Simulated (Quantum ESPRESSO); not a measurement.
# Grüneisen parameters and expansion of ZrO2 (Fm-3m)

Wanted: mode Grüneisen parameters of ZrO2 and a free-energy fit over volumes.

Calculated with Quantum ESPRESSO 7.5; DFT PBE+D3(BJ), scalar-relativistic, plane waves, GBRV ultrasoft pseudopotentials.

The database entry behind the starting cell differs from later determinations by our own check (about 0.5 % short), so it need not match the best structure at ambient conditions.

### Step 1. The starting structure

The structure is cubic, space group Fm-3m (No. 225). Conventional cell: a = 5.070 Å, b = 5.070 Å, c = 5.070 Å, α = 90.00°, β = 90.00°, γ = 90.00°. Nearest to Zr lie 8 O at 2.20 Å. Nearest to O lie 4 Zr at 2.20 Å. Farther neighbours and most contacts between anions are not listed.

### Step 2. Probe on a coarse mesh

Before spending time, one coarse run tells the gap and the pressure of the starting cell.

The input, probe.in:

```
&CONTROL
  calculation = 'scf'
  prefix      = 'x'
  outdir      = './tmp'
  pseudo_dir  = './pseudo'
  tprnfor     = .true.
  tstress     = .true.
  verbosity   = 'high'
/
&SYSTEM
  ibrav           = 0
  nat             = 3
  ntyp            = 2
  ecutwfc         = 45.0
  ecutrho         = 270.0
  occupations     = 'smearing'
  smearing        = 'gaussian'
  degauss         = 0.01
  vdw_corr        = 'grimme-d3'
  dftd3_version   = 4
  dftd3_threebody = .false.
/
&ELECTRONS
  conv_thr         = 1.0d-07
  mixing_beta      = 0.7
  electron_maxstep = 100
/
ATOMIC_SPECIES
 Zr     91.2240  Zr.upf
 O      15.9990  O.upf
CELL_PARAMETERS angstrom
     0.000000000    2.535000000    2.535000000
     2.535000000    0.000000000    2.535000000
     2.535000000    2.535000000    0.000000000
ATOMIC_POSITIONS crystal
 Zr     0.000000000   0.000000000   0.000000000
 O      0.250000000   0.250000000   0.250000000
 O      0.750000000   0.750000000   0.750000000
K_POINTS automatic
 6 6 6 0 0 0
```

The run is started by

```console
> OMP_NUM_THREADS=1 mpirun -n 8 pw.x -nk 8 -in probe.in > probe.out
```

Log:

```text
Program PWSCF v.7.5

     This program is part of the open-source Quantum ESPRESSO suite
     for quantum simulation of materials; please cite
         "P. Giannozzi et al., J. Phys.:Condens. Matter 21 395502 (2009);
         "P. Giannozzi et al., J. Phys.:Condens. Matter 29 465901 (2017);
         "P. Giannozzi et al., J. Chem. Phys. 152 154105 (2020);
     in publications or presentations arising from this work. More details at

     Message from routine setup:
     using ibrav=0 with symmetry is DISCOURAGED, use correct ibrav instead

     G-vector sticks info
     --------------------
     sticks:   dense  smooth     PW     G-vecs:    dense   smooth      PW
     Sum         847     571    187                16457     8873    1591

     Using Slab Decomposition

     bravais-lattice index     =            0
     lattice parameter (alat)  =       6.7747  a.u.
     unit-cell volume          =     219.8672 (a.u.)^3
     number of atoms/cell      =            3
     number of atomic types    =            2
     number of electrons       =        24.00
     number of Kohn-Sham states=           16
     kinetic-energy cutoff     =      45.0000  Ry
     charge density cutoff     =     270.0000  Ry
     scf convergence threshold =      1.0E-07
     mixing beta               =       0.7000
     number of iterations used =            8  plain     mixing
     Exchange-correlation= SLA  PW   PBE  PBE
                           (   1   4   3   4   0   0   0)

     celldm(1)=   6.774727  celldm(2)=   0.000000  celldm(3)=   0.000000
     celldm(4)=   0.000000  celldm(5)=   0.000000  celldm(6)=   0.000000

     crystal axes: (cart. coord. in units of alat)
               a(1) = (   0.000000   0.707107   0.707107 )
               a(2) = (   0.707107   0.000000   0.707107 )
               a(3) = (   0.707107   0.707107   0.000000 )

     reciprocal axes: (cart. coord. in units 2 pi/alat)
               b(1) = ( -0.707107  0.707107  0.707107 )
               b(2) = (  0.707107 -0.707107  0.707107 )
               b(3) = (  0.707107  0.707107 -0.707107 )

     PseudoPot. # 1 for Zr read from file:
     ./pseudo/Zr.upf
     Pseudo is Ultrasoft + core correction, Zval = 12.0
     Using radial grid of  887 points,  6 beta functions with:
                l(1) =   0
                l(2) =   0
                l(3) =   1
                l(4) =   1
                l(5) =   2
                l(6) =   2
     Q(r) pseudized with  6 coefficients,  rinner =    1.200   1.200   1.200
                                                       1.200   1.200

     PseudoPot. # 2 for O  read from file:
     ./pseudo/O.upf
     Pseudo is Ultrasoft + core correction, Zval =  6.0
     Using radial grid of  737 points,  5 beta functions with:
                l(1) =   0
                l(2) =   0
                l(3) =   1
                l(4) =   1
                l(5) =   2
     Q(r) pseudized with  8 coefficients,  rinner =    0.900   0.900   0.900
                                                       0.900   0.900

     atomic species   valence    mass     pseudopotential
     Zr               12.00    91.22400     Zr( 1.00)
     O                 6.00    15.99900     O ( 1.00)

     48 Sym. Ops., with inversion, found

                                    s                        frac. trans.

      isym =  1     identity

 cryst.   s( 1) = (     1          0          0      )
                  (     0          1          0      )
                  (     0          0          1      )

 cart.    s( 1) = (  1.0000000 -0.0000000  0.0000000 )
                  ( -0.0000000  1.0000000  0.0000000 )
                  ( -0.0000000  0.0000000  1.0000000 )

      isym =  2     180 deg rotation - cart. axis [0,0,1]

 cryst.   s( 2) = (     0          1         -1      )
                  (     1          0         -1      )
                  (     0          0         -1      )

 cart.    s( 2) = ( -1.0000000  0.0000000  0.0000000 )
                  (  0.0000000 -1.0000000  0.0000000 )
                  (  0.0000000 -0.0000000  1.0000000 )

      isym =  3     180 deg rotation - cart. axis [0,1,0]

 cryst.   s( 3) = (     0         -1          1      )
                  (     0         -1          0      )
                  (     1         -1          0      )

 cart.    s( 3) = ( -1.0000000 -0.0000000 -0.0000000 )
                  (  0.0000000  1.0000000 -0.0000000 )
                  (  0.0000000  0.0000000 -1.0000000 )

      isym =  4     180 deg rotation - cart. axis [1,0,0]

 cryst.   s( 4) = (    -1          0          0      )
                  (    -1          0          1      )
                  (    -1          1          0      )

 cart.    s( 4) = (  1.0000000  0.0000000 -0.0000000 )
                  ( -0.0000000 -1.0000000 -0.0000000 )
                  ( -0.0000000 -0.0000000 -1.0000000 )

      isym =  5     180 deg rotation - cart. axis [1,1,0]

 cryst.   s( 5) = (    -1          0          1      )
[...]
cart.    s( 5) = ( -0.0000000  1.0000000 -0.0000000 )
[...]
isym =  6     180 deg rotation - cart. axis [1,-1,0]

 cryst.   s( 6) = (     0         -1          0      )
[...]
cart.    s( 6) = (  0.0000000 -1.0000000 -0.0000000 )
[...]
isym =  7      90 deg rotation - cart. axis [0,0,-1]

 cryst.   s( 7) = (     0          1          0      )
[...]
cart.    s( 7) = (  0.0000000  1.0000000  0.0000000 )
[...]
isym =  8      90 deg rotation - cart. axis [0,0,1]

 cryst.   s( 8) = (     1          0         -1      )
[...]
cart.    s( 8) = ( -0.0000000 -1.0000000  0.0000000 )
[...]
isym =  9     180 deg rotation - cart. axis [1,0,1]

 cryst.   s( 9) = (    -1          1          0      )
[...]
cart.    s( 9) = (  0.0000000  0.0000000  1.0000000 )
[...]
isym = 10     180 deg rotation - cart. axis [-1,0,1]

 cryst.   s(10) = (     0          0         -1      )
[...]
cart.    s(10) = ( -0.0000000  0.0000000 -1.0000000 )
[...]
isym = 11      90 deg rotation - cart. axis [0,1,0]

 cryst.   s(11) = (     0          0          1      )
[...]
cart.    s(11) = ( -0.0000000 -0.0000000  1.0000000 )
[...]
isym = 12      90 deg rotation - cart. axis [0,-1,0]

 cryst.   s(12) = (     1         -1          0      )
[...]
cart.    s(12) = (  0.0000000 -0.0000000 -1.0000000 )
[...]
1.0000   1.0000   1.0000   1.0000   0.0000   0.0000   0.0000   0.0000

          k = 0.2357 0.0000-0.0000 (  1130 PWs)   bands (ev):

[...]
occupation numbers
[...]
k = 0.3536 0.1179-0.1179 (  1115 PWs)   bands (ev):

[...]
occupation numbers
[...]
k =-0.2357-0.4714 0.4714 (  1115 PWs)   bands (ev):

[...]
occupation numbers
[...]
k =-0.1179-0.3536 0.3536 (  1126 PWs)   bands (ev):

[...]
occupation numbers
[...]
k = 0.0000-0.2357 0.2357 (  1127 PWs)   bands (ev):

[...]
occupation numbers
[...]
k = 0.4714 0.0000-0.0000 (  1118 PWs)   bands (ev):

[...]
occupation numbers
[...]
k =-0.1179-0.5893 0.5893 (  1114 PWs)   bands (ev):

[...]
occupation numbers
[...]
k =-0.0000-0.4714 0.4714 (  1125 PWs)   bands (ev):

[...]
occupation numbers
[...]
k =-0.7071 0.0000 0.0000 (  1106 PWs)   bands (ev):

[...]
occupation numbers
[...]
k =-0.2357-0.4714 0.7071 (  1124 PWs)   bands (ev):

[...]
occupation numbers
[...]
k =-0.1179-0.3536 0.5893 (  1120 PWs)   bands (ev):

   -35.5335 -13.9806 -13.8102 -13.5622  -4.1857  -3.8649   7.7195   8.0931
     9.4337  10.2186  11.3111  11.6816  16.7367  17.0160  18.7787  19.4168

     occupation numbers
     1.0000   1.0000   1.0000   1.0000   1.0000   1.0000   1.0000   1.0000
     1.0000   1.0000   1.0000   1.0000   0.0000   0.0000   0.0000   0.0000

          k =-0.7071 0.2357 0.0000 (  1126 PWs)   bands (ev):

   -35.5293 -14.0543 -13.7589 -13.6036  -4.1905  -3.7792   7.0454   8.4275
     9.6496  10.4681  11.0153  12.2937  16.7194  17.1988  18.5827  19.2350

     occupation numbers
     1.0000   1.0000   1.0000   1.0000   1.0000   1.0000   1.0000   1.0000
     1.0000   1.0000   1.0000   1.0000   0.0000   0.0000   0.0000   0.0000

     the Fermi energy is    13.9009 ev

!    total energy              =    -164.26050946 Ry
     estimated scf accuracy    <       0.00000008 Ry
     smearing contrib. (-TS)   =      -0.00000000 Ry
     internal energy E=F+TS    =    -164.26050946 Ry

     The total energy is F=E-TS. E is the sum of the following terms:
     one-electron contribution =     -22.91118106 Ry
     hartree contribution      =      27.00042672 Ry
     xc contribution           =     -32.62993373 Ry
     ewald contribution        =    -135.66021789 Ry
     DFT-D3 Dispersion         =      -0.05960352 Ry

     convergence has been achieved in   8 iterations

     negative rho (up, down):  6.571E-02 0.000E+00

     Forces acting on atoms (cartesian axes, Ry/au):

     atom    1 type  1   force =     0.00000000    0.00000000    0.00000000
     atom    2 type  2   force =     0.00000000    0.00000000   -0.00000000
     atom    3 type  2   force =     0.00000000   -0.00000000   -0.00000000
     The non-local contrib.  to forces
     atom    1 type  1   force =     0.00000000    0.00000000   -0.00000000
     atom    2 type  2   force =     0.00000000   -0.00000000   -0.00000000
     atom    3 type  2   force =    -0.00000000   -0.00000000    0.00000000
     The ionic contribution  to forces
     atom    1 type  1   force =     0.00000000    0.00000000    0.00000000
     atom    2 type  2   force =     0.00000000    0.00000000    0.00000000
     atom    3 type  2   force =    -0.00000000    0.00000000    0.00000000
     The local contribution  to forces
     atom    1 type  1   force =     0.00000000    0.00000000    0.00000000
     atom    2 type  2   force =    -0.00000000   -0.00000000   -0.00000000
     atom    3 type  2   force =    -0.00000000   -0.00000000   -0.00000000
     The core correction contribution to forces
     atom    1 type  1   force =    -0.00000000   -0.00000000    0.00000000
     atom    2 type  2   force =    -0.00000000   -0.00000000   -0.00000000
     atom    3 type  2   force =    -0.00000000   -0.00000000   -0.00000000
     The Hubbard contrib.    to forces
     atom    1 type  1   force =     0.00000000    0.00000000    0.00000000
     atom    2 type  2   force =     0.00000000    0.00000000    0.00000000
     atom    3 type  2   force =     0.00000000    0.00000000    0.00000000
     The SCF correction term to forces
     atom    1 type  1   force =     0.00000000   -0.00000000   -0.00000000
     atom    2 type  2   force =     0.00000000    0.00000000    0.00000000
     atom    3 type  2   force =    -0.00000000   -0.00000000   -0.00000000

     DFT-D3 dispersion contribution to forces:
     atom    1 type  1   force =    -0.00000000   -0.00000000   -0.00000000
     atom    2 type  2   force =    -0.00000000    0.00000000    0.00000000
     atom    3 type  2   force =     0.00000000   -0.00000000   -0.00000000

     Total force =     0.000000     Total SCF correction =     0.000000

     DFT-D3 dispersion Force =     0.000000

     Computing stress (Cartesian axis) and pressure

     negative rho (up, down):  6.571E-02 0.000E+00
          total   stress  (Ry/bohr**3)                   (kbar)     P=       26.31
   0.00017885   0.00000000   0.00000000           26.31        0.00        0.00
   0.00000000   0.00017885   0.00000000            0.00       26.31        0.00
   0.00000000   0.00000000   0.00017885            0.00        0.00       26.31

     kinetic stress (kbar)  25776.28      0.00      0.00
                                0.00  25776.28      0.00
                                0.00      0.00  25776.28

     local   stress (kbar)  -6260.15     -0.00     -0.00
                               -0.00  -6260.15     -0.00
                               -0.00     -0.00  -6260.15

     nonloc. stress (kbar)  11241.70     -0.00     -0.00
                               -0.00  11241.70     -0.00
                               -0.00     -0.00  11241.70

     hartree stress (kbar)   6021.66      0.00      0.00
                                0.00   6021.66      0.00
                                0.00      0.00   6021.66

     exc-cor stress (kbar)  -1870.66     -0.00      0.00
                               -0.00  -1870.66      0.00
                                0.00      0.00  -1870.66

     corecor stress (kbar)  -4585.84     -0.00     -0.00
                               -0.00  -4585.84     -0.00
                               -0.00     -0.00  -4585.84

     ewald   stress (kbar) -30255.09      0.00     -0.00
                                0.00 -30255.09      0.00
                               -0.00      0.00 -30255.09

     hubbard stress (kbar)      0.00      0.00      0.00
                                0.00      0.00      0.00
                                0.00      0.00      0.00

     DFT-D   stress (kbar)    -41.60     -0.00      0.00
[...]
XDM     stress (kbar)      0.00      0.00      0.00
[...]
dft-nl  stress (kbar)      0.00      0.00      0.00
                                0.00      0.00      0.00
                                0.00      0.00      0.00

     TS-vdW  stress (kbar)      0.00      0.00      0.00
                                0.00      0.00      0.00
                                0.00      0.00      0.00

     MDB     stress (kbar)      0.00      0.00      0.00
                                0.00      0.00      0.00
                                0.00      0.00      0.00

     3D-RISM stress (kbar)      0.00      0.00      0.00
                                0.00      0.00      0.00
                                0.00      0.00      0.00

     Writing all to output data dir ./tmp/x.save/ :
     XML data file, charge density, pseudopotentials, collected wavefunctions

   JOB DONE.
```

Wall time 1.7 s (8 MPI ranks of Arm Neoverse V2, shared host).

A gap read on the k-mesh alone can miss the band edges.

This step gave:

| Quantity | Value |
| --- | --- |
| volume per atom | 10.86 Å³ |
| pressure | 2.631 GPa |
| gap on the k-mesh | 3.397 eV |

The start is under 2.6 GPa at this level and looks like an insulator or semiconductor on this mesh.

(Part 1 of 9 ends here.)

[Logs are printed without paths, hosts, clocks, repeated set-up lines and the standing remarks that a program may print on its own settings, such as how far it seeks lower states.]

[Hosts, paths, dates, database ids (printed as entryN), source tags and the programs' standing remarks are cut or masked in the printed files.]

[A step with changed settings may run another functional than the one named; its input shows which.]

[Of the runs on displaced cells, only some may be shown.]
